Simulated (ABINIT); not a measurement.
## Optical response of TlBr

Aim: the dielectric function of TlBr, and the optical constants that follow from it.

Calculated with ABINIT 10.8.3; DFT, PBE, plane waves with norm-conserving potentials (PseudoDojo 0.4.1), scalar-relativistic, independent-particle linear optical response without local fields.

**1. The structure**

The structure is cubic, space group Pm-3m (No. 221). Conventional cell: a = 3.980 Å, b = 3.980 Å, c = 3.980 Å, α = 90.00°, β = 90.00°, γ = 90.00°. Nearest to Tl lie 8 Br at 3.45 Å. Nearest to Br lie 8 Tl at 3.45 Å. Farther neighbours and most contacts between anions are not listed.

**2. Ground state, bands and velocity matrix elements**

First the ground state: is it a metal or has it a gap?

This step: DFT, PBE, plane waves with norm-conserving potentials (PseudoDojo 0.4.1), scalar-relativistic, ground state, bands at fixed density and velocity matrix elements (ABINIT 10.8.3).

run.abi

```
# ground state, bands on a dense mesh, and the derivatives d/dk of the wave functions
ndtset 3

ngkpt1 6 6 6
shiftk1 0.0 0.0 0.0
tolvrs1 1.0d-12
nband1 14
prtden1 1

iscf2 -2
getden2 1
ngkpt2 8 8 8
shiftk2 0.0 0.0 0.0
kptopt2 1
nband2 33
nbdbuf2 4
tolwfr2 1.0d-14

optdriver3 8
wfk_task3 "wfk_ddk"
prtevk3 1
getwfk3 2
getden3 1
iscf3 -2
ngkpt3 8 8 8
shiftk3 0.0 0.0 0.0
kptopt3 1
nband3 33

nshiftk 1
occopt 3
tsmear 0.001837
ecut 35.0
nstep 80
iomode 3
chksymbreak 0
chkprim 0
chksymtnons 0
acell 3*1.0 Angstrom
rprim
  3.980000000000 0.000000000000 0.000000000000
  0.000000000000 3.980000000000 0.000000000000
  0.000000000000 0.000000000000 3.980000000000
natom 2
ntypat 2
znucl 81 35
typat 1 2
xred
  0.000000000000 0.000000000000 0.000000000000
  0.500000000000 0.500000000000 0.500000000000
pseudos "Tl.upf, Br.upf"
```

Command:

```console
$ mpirun -n 4 abinit run.abi
```

Numbers of over 12 decimals in the logs are rounded to 6 here.

Output:

```text
DATASET    1 : space group Pm -3 m (#221); Bravais cP (primitive cubic)
 DATASET    2 : space group Pm -3 m (#221); Bravais cP (primitive cubic)
 DATASET    3 : space group Pm -3 m (#221); Bravais cP (primitive cubic)
            ngfft          45      45      45
                         0.05556    0.05556    0.05556    0.01389    0.03704    0.11111
                         0.05556    0.11111    0.11111    0.02778    0.03704    0.05556
                         0.04688    0.04688    0.02344    0.02344    0.04688    0.02344
                         0.02344    0.02344    0.00586    0.01563    0.04688    0.04688
                         0.02344    0.04688    0.09375    0.04688    0.04688    0.04688
                         0.01172    0.01563    0.04688    0.02344    0.04688    0.04688
                         0.01172    0.01563    0.02344    0.01172    0.00195
                         0.04688    0.04688    0.02344    0.02344    0.04688    0.02344
                         0.02344    0.02344    0.00586    0.01563    0.04688    0.04688
                         0.02344    0.04688    0.09375    0.04688    0.04688    0.04688
                         0.01172    0.01563    0.04688    0.02344    0.04688    0.04688
                         0.01172    0.01563    0.02344    0.01172    0.00195
== DATASET  1 ==================================================================
 Real(R)+Recip(G) space primitive vectors, cartesian coordinates (Bohr,Bohr^-1):
 R(1)=  7.5211100  0.0000000  0.0000000  G(1)=  0.1329591  0.0000000  0.0000000
 R(2)=  0.0000000  7.5211100  0.0000000  G(2)=  0.0000000  0.1329591  0.0000000
 R(3)=  0.0000000  0.0000000  7.5211100  G(3)=  0.0000000  0.0000000  0.1329591
 Unit cell volume ucvol=  4.2544735E+02 bohr^3
 Angles (23,13,12)=  9.00000000E+01  9.00000000E+01  9.00000000E+01 degrees
 getcut: wavevector=  0.0000  0.0000  0.0000  ngfft=  45  45  45
     iter   Etot(hartree)      deltaE(h)  residm     vres2
 ETOT  1  -76.414549885855    -7.641E+01 2.454E-01 1.300E+02
 ETOT  2  -76.598237473198    -1.837E-01 6.438E-02 1.796E+01
 ETOT  3  -76.601391196739    -3.154E-03 5.729E-03 7.116E-01
 ETOT  4  -76.601426930087    -3.573E-05 7.180E-04 7.095E-02
 ETOT  5  -76.601430360228    -3.430E-06 2.387E-04 3.517E-03
 ETOT  6  -76.601430930936    -5.707E-07 3.650E-05 2.036E-04
 ETOT  7  -76.601430949900    -1.896E-08 2.909E-05 1.160E-06
 ETOT  8  -76.601430949981    -8.038E-11 1.069E-05 8.327E-08
 ETOT  9  -76.601430949993    -1.215E-11 3.679E-06 1.190E-09
 ETOT 10  -76.601430949999    -6.580E-12 5.035E-06 8.254E-12
 ETOT 11  -76.601430949991     8.612E-12 1.249E-06 4.534E-14
 At SCF step   11       vres2   =  4.53E-14 < tolvrs=  1.00E-12 =>converged.
 Cartesian components of stress tensor (hartree/bohr^3)
  sigma(1 1)= -4.07387078E-05  sigma(3 2)=  0.00000000E+00
  sigma(2 2)= -4.07387078E-05  sigma(3 1)=  0.00000000E+00
  sigma(3 3)= -4.07387078E-05  sigma(2 1)=  0.00000000E+00
 Mean square residual over all n,k,spin=   65.783E-10; max=  12.489E-07
 Fermi (or HOMO) energy (hartree) =   0.11474   Average Vxc (hartree)=  -0.33852
 Eigenvalues (hartree) for nkpt=  20  k points:
 kpt#   1, nband= 14, wtk=  0.00463, kpt=  0.0000  0.0000  0.0000 (reduced coord)
  -0.42420   -0.29059   -0.29059   -0.28409   -0.28409   -0.28409   -0.09039    0.03280
   0.03280    0.03280    0.33849    0.33850    0.34606    0.34606
   2.00000    2.00000    2.00000    2.00000    2.00000    2.00000    2.00000    2.00000
   2.00000    2.00000    0.00000    0.00000    0.00000    0.00000
kinetic             :  3.58162898455772E+01
hartree             :  1.40301742789641E+01
xc                  : -2.43625075829591E+01
Ewald energy        : -5.08224982078209E+01
psp_core            :  2.30539263464795E+00
local_psp           : -4.51305294666930E+01
non_local_psp       : -8.43775245169059E+00
internal            : -7.66014309499743E+01
'-kT*entropy'       : -1.63830366351480E-11
total_energy        : -7.66014309499906E+01
total_energy_eV     : -2.08443112457504E+03
 Cartesian components of stress tensor (hartree/bohr^3)
  sigma(1 1)= -4.07387078E-05  sigma(3 2)=  0.00000000E+00
  sigma(2 2)= -4.07387078E-05  sigma(3 1)=  0.00000000E+00
  sigma(3 3)= -4.07387078E-05  sigma(2 1)=  0.00000000E+00
-Cartesian components of stress tensor (GPa)         [Pressure=  1.1986E+00 GPa]
== DATASET  2 ==================================================================
 Real(R)+Recip(G) space primitive vectors, cartesian coordinates (Bohr,Bohr^-1):
 R(1)=  7.5211100  0.0000000  0.0000000  G(1)=  0.1329591  0.0000000  0.0000000
 R(2)=  0.0000000  7.5211100  0.0000000  G(2)=  0.0000000  0.1329591  0.0000000
 R(3)=  0.0000000  0.0000000  7.5211100  G(3)=  0.0000000  0.0000000  0.1329591
 Unit cell volume ucvol=  4.2544735E+02 bohr^3
 Angles (23,13,12)=  9.00000000E+01  9.00000000E+01  9.00000000E+01 degrees
 getcut: wavevector=  0.0000  0.0000  0.0000  ngfft=  45  45  45
 Mean square residual over all n,k,spin=   53.259E-16; max=  99.849E-16
 Eigenvalues (hartree) for nkpt=  35  k points:
 kpt#   1, nband= 33, wtk=  0.00195, kpt=  0.0000  0.0000  0.0000 (reduced coord)
  -0.42420   -0.29059   -0.29059   -0.28409   -0.28409   -0.28409   -0.09039    0.03280
   0.03280    0.03280    0.33849    0.33849    0.34606    0.34606    0.34606    0.49016
   0.57557    0.57557    0.57557    0.64486    0.64486    0.64486    0.66635    0.66635
   0.83858    0.83858    0.83858    0.86891    0.95876    0.95876    0.95876    1.02425
== DATASET  3 ==================================================================
            ngfft          45      45      45
                         0.05556    0.05556    0.05556    0.01389    0.03704    0.11111
                         0.05556    0.11111    0.11111    0.02778    0.03704    0.05556
                         0.04688    0.04688    0.02344    0.02344    0.04688    0.02344
                         0.02344    0.02344    0.00586    0.01563    0.04688    0.04688
                         0.02344    0.04688    0.09375    0.04688    0.04688    0.04688
                         0.01172    0.01563    0.04688    0.02344    0.04688    0.04688
                         0.01172    0.01563    0.02344    0.01172    0.00195
                         0.04688    0.04688    0.02344    0.02344    0.04688    0.02344
                         0.02344    0.02344    0.00586    0.01563    0.04688    0.04688
                         0.02344    0.04688    0.09375    0.04688    0.04688    0.04688
                         0.01172    0.01563    0.04688    0.02344    0.04688    0.04688
                         0.01172    0.01563    0.02344    0.01172    0.00195
[shortened to cell, iterations, levels, energies and stress; the echo of variables, forces, comments, warnings and credits are left out]
```

Elapsed: 55 s, on 4 MPI ranks of Intel Xeon at 2.70GHz, shared host; peak memory 0.12 GiB; 3.6 min of CPU time.

Numbers from this step:

| Property | Result |
| --- | --- |
| total energy | -76.60 Ha |
| gap on the k-mesh | 1.864 eV |
| direct gap on the mesh | 1.864 eV |

There is a gap, 1.86 eV on this mesh (points off the mesh can give less), so no carriers' term is needed.

**3. Optical response**

The spectrum is a sum over vertical transitions between filled and empty bands at the fixed density, so many empty bands are needed.

This step: DFT, PBE, plane waves with norm-conserving potentials (PseudoDojo 0.4.1), scalar-relativistic, independent-particle linear optical response without local fields (ABINIT 10.8.3).

optic.abi

```
&FILES
 ddkfile_1 = 'runo_DS3_1_EVK.nc',
 ddkfile_2 = 'runo_DS3_2_EVK.nc',
 ddkfile_3 = 'runo_DS3_3_EVK.nc',
 wfkfile = 'runo_DS2_WFK.nc'
/
&PARAMETERS
 broadening = 0.001470,
 domega = 0.0014700,
 maxomega = 0.58799,
 scissor = 0.0,
 tolerance = 0.002,
 nband_sum = 29
/
&COMPUTATIONS
 num_lin_comp = 1,
 lin_comp = 11,
 num_nonlin_comp = 0,
 num_linel_comp = 0,
 num_nonlin2_comp = 0
/
```

Command:

```console
$ optic optic.abi
```

Output:

```text

 OPTIC has originally been developed by
 S. Sharma, J. K. Dewhurst and C. Ambrosch-Draxl, Phys. Rev. B 67, 165332 (2003), and
 S. Sharma and C. Ambrosch-Draxl, Physica Scripta T 109 (2004).

 rprimd(bohr)      =   7.52111   0.00000   0.00000
                       0.00000   7.52111   0.00000
                       0.00000   0.00000   7.52111
 natom             =       2
 nkpt,mband        =      35      33
 ecut              =  35.00000 Ha
 newocc: new Fermi energy is       0.114729 , with nelect=     20.000000, Number of bisection calls: 13
 Fermi level: 3.1219  (eV)

 fermie            =   0.11473 Ha   3.12193 eV
 Scissor shift     =   0.00000 Ha
 Tolerance on closeness to singularities     =   0.00200 Ha
 Smearing factor      =   0.00147 Ha
 Will use the antiresonant approximation (meaning that the antiresonant terms are neglected)
 Will not perform the bands decomposition
 linear coeffs to be calculated :
 11
 non-linear coeffs to be calculated :

 electronic part of electro-optic coeffs to be calculated :

 non-linear coeffs (V2) to be calculated :

 linear optic matrix elements will be printed :0
 optic : Call pmat2cart
 No scissor shift to be applied. Returning to main optic routine.
 optic : Call linopt
  linopt            1           1
 calculated the component:           1           1   of dielectric function
  with broadening:         (0.000000,1.46999999999999995E-003)
 and scissors shift:   0.000000
 energy window:   39.208601      eV   1.440889      Ha
 optic : Call nlinopt
 optic : Call linelop
 optic : Call nonlinopt

================================================================================

 Calculation completed.
-
program: optic
version: 10.8.3
start_datetime:
end_datetime:
overall_cpu_time:           0.1
overall_wall_time:           0.2
mpi_procs: 1
omp_threads: 1
...
```

It took 0.83 s on 1 thread; peak memory 0.05 GiB.

Numbers from this step:

| Quantity | Value |
| --- | --- |
| electronic dielectric constant ε∞, mean over x, y and z (by symmetry where fewer were run) | 6.617 |
| centre of weight of the strongest loss peak in the window | 10.81 eV |

The Im ε, E ∥ x has structure finer than the step of the table below, so its rows give means over 0.5 eV, whole bins alone (the curve runs from 0.0400 to 15.9 eV). Peaks (eV: height): 3.12: 9.73, 3.48: 9.73, 4.40: 18.0, 4.88: 20.4, 5.20: 10.3, 5.44: 17.5, 5.80: 7.98.

Sum at mesh points, not converged in k; values under the direct gap are tails of Lorentzian lines. The Im ε, E ∥ x by photon energy; means over each step:

```
photon energy (eV)  Im ε, E ∥ x
               0.5       0.0114
               1.0       0.0275
               1.5       0.0965
               2.0        0.605
               2.5         1.34
               3.0         3.30
               3.5         4.31
               4.0         5.78
               4.5         12.5
               5.0         11.7
               5.5         9.04
               6.0         5.39
               6.5         4.56
               7.0         4.49
               7.5         2.99
               8.0         1.38
               8.5         3.30
               9.0         3.08
               9.5         2.93
              10.0         2.23
              10.5         1.55
              11.0         1.12
              11.5         1.41
              12.0         1.57
              12.5         1.36
              13.0         1.64
              13.5         2.37
              14.0         1.63
              14.5         1.63
              15.0         1.39
              15.5         1.43
```

The reflectivity at normal incidence, E ∥ x has structure finer than the step of the table below, so its rows give means over 0.5 eV, whole bins alone (the curve runs from 0.0400 to 15.9 eV). Peaks (eV: height): 4.44: 48.8, 4.92: 58.3, 5.56: 59.9, 6.44: 49.9, 7.00: 49.8, 7.72: 48.5, 10.72: 48.3.

Sum at mesh points, not converged in k. The reflectivity at normal incidence, E ∥ x by photon energy; means over each step:

```
photon energy (eV)  reflectivity at normal incidence, E ∥ x (%)
               0.5                                         19.6
               1.0                                         20.2
               1.5                                         21.6
               2.0                                         22.3
               2.5                                         26.4
               3.0                                         29.0
               3.5                                         28.1
               4.0                                         33.5
               4.5                                         40.6
               5.0                                         44.4
               5.5                                         46.5
               6.0                                         37.8
               6.5                                         35.3
               7.0                                         36.0
               7.5                                         37.1
               8.0                                         20.0
               8.5                                         24.9
               9.0                                         24.2
               9.5                                         28.0
              10.0                                         25.9
              10.5                                         38.8
              11.0                                         13.6
              11.5                                         12.1
              12.0                                         14.0
              12.5                                         9.49
              13.0                                         10.6
              13.5                                         19.9
              14.0                                         21.9
              14.5                                         16.3
              15.0                                         18.2
              15.5                                         16.9
```

The loss function −Im 1/ε at q → 0, E ∥ x has structure finer than the step of the table below, so its rows give means over 0.5 eV, whole bins alone (the curve runs from 0.0400 to 15.9 eV). Peaks (eV: height): 7.96: 1.08, 10.80: 1.79, 11.20: 0.853, 12.28: 0.861, 12.44: 0.873, 14.20: 1.01, 15.28: 1.03.

Sum at mesh points, not converged in k; values under the direct gap are tails of Lorentzian lines. Loss function −Im 1/ε at q → 0, E ∥ x against energy loss; means over each step:

energy loss (eV), loss function −Im 1/ε at q → 0, E ∥ x and a bar:
```
      0.5       0.00 
      1.0       0.00 
      1.5       0.00 
      2.0       0.01 
      2.5       0.01 
      3.0       0.03 #
      3.5       0.04 #
      4.0       0.03 #
      4.5       0.06 ##
      5.0       0.09 ###
      5.5       0.11 ####
      6.0       0.18 ######
      6.5       0.22 #######
      7.0       0.21 #######
      7.5       0.28 #########
      8.0       0.56 ###################
      8.5       0.28 ##########
      9.0       0.31 ###########
      9.5       0.33 ###########
     10.0       0.44 ###############
     10.5       0.50 #################
     11.0       0.89 ##############################
     11.5       0.65 ######################
     12.0       0.61 #####################
     12.5       0.59 ####################
     13.0       0.48 ################
     13.5       0.41 ##############
     14.0       0.63 #####################
     14.5       0.60 ####################
     15.0       0.71 ########################
     15.5       0.69 #######################
```

From ε follow the optical constants at some laser and lamp lines:

```
wavelength (nm)     n      k  R (%)     1/α
           1550  2.61  0.004   19.9   33 µm
            800  2.75  0.015   21.7  4.3 µm
            633  2.64  0.085   20.3  594 nm
            532  2.94  0.033   24.3  1.3 µm
            365  3.30  0.419   29.3   69 nm
            308  3.57  0.737   33.4   33 nm
            248  1.80  2.422   47.4  8.1 nm
```

Below the direct gap, k and the depth come from the tails of the Lorentzian lines, not from transitions.

**4. Outcome**

| Property | Result |
| --- | --- |
| electronic dielectric constant ε∞, mean over x, y and z (by symmetry where fewer were run) (independent particles) | 6.62 |
| centre of weight of the strongest loss peak in the window, first axis | 10.8 eV |

What this shows: At this level (PBE, independent particles) TlBr has ε∞ = 6.62 and n = 2.61 at 1550 nm. On the mesh the gap is 1.86 eV and the least direct gap 1.86 eV. Excitons and phonon-assisted transitions are missing, and so are local fields; PBE gaps are as a rule too small, which pulls the onset down and ε∞ up, while the missing spin-orbit coupling works the other way with such heavy atoms. Spin-orbit coupling is left out although heavy atoms are present. The sum runs over mesh points 0.20 Å⁻¹ apart with no interpolation, so peaks are partly noise of the mesh and static values carry its error.

[Logs are printed without paths, hosts, clocks, repeated set-up lines and the standing remarks that a program may print on its own settings, such as how far it seeks lower states.]

[Hosts, paths, dates, database ids (printed as entryN), source tags and the programs' standing remarks are cut or masked in the printed files.]
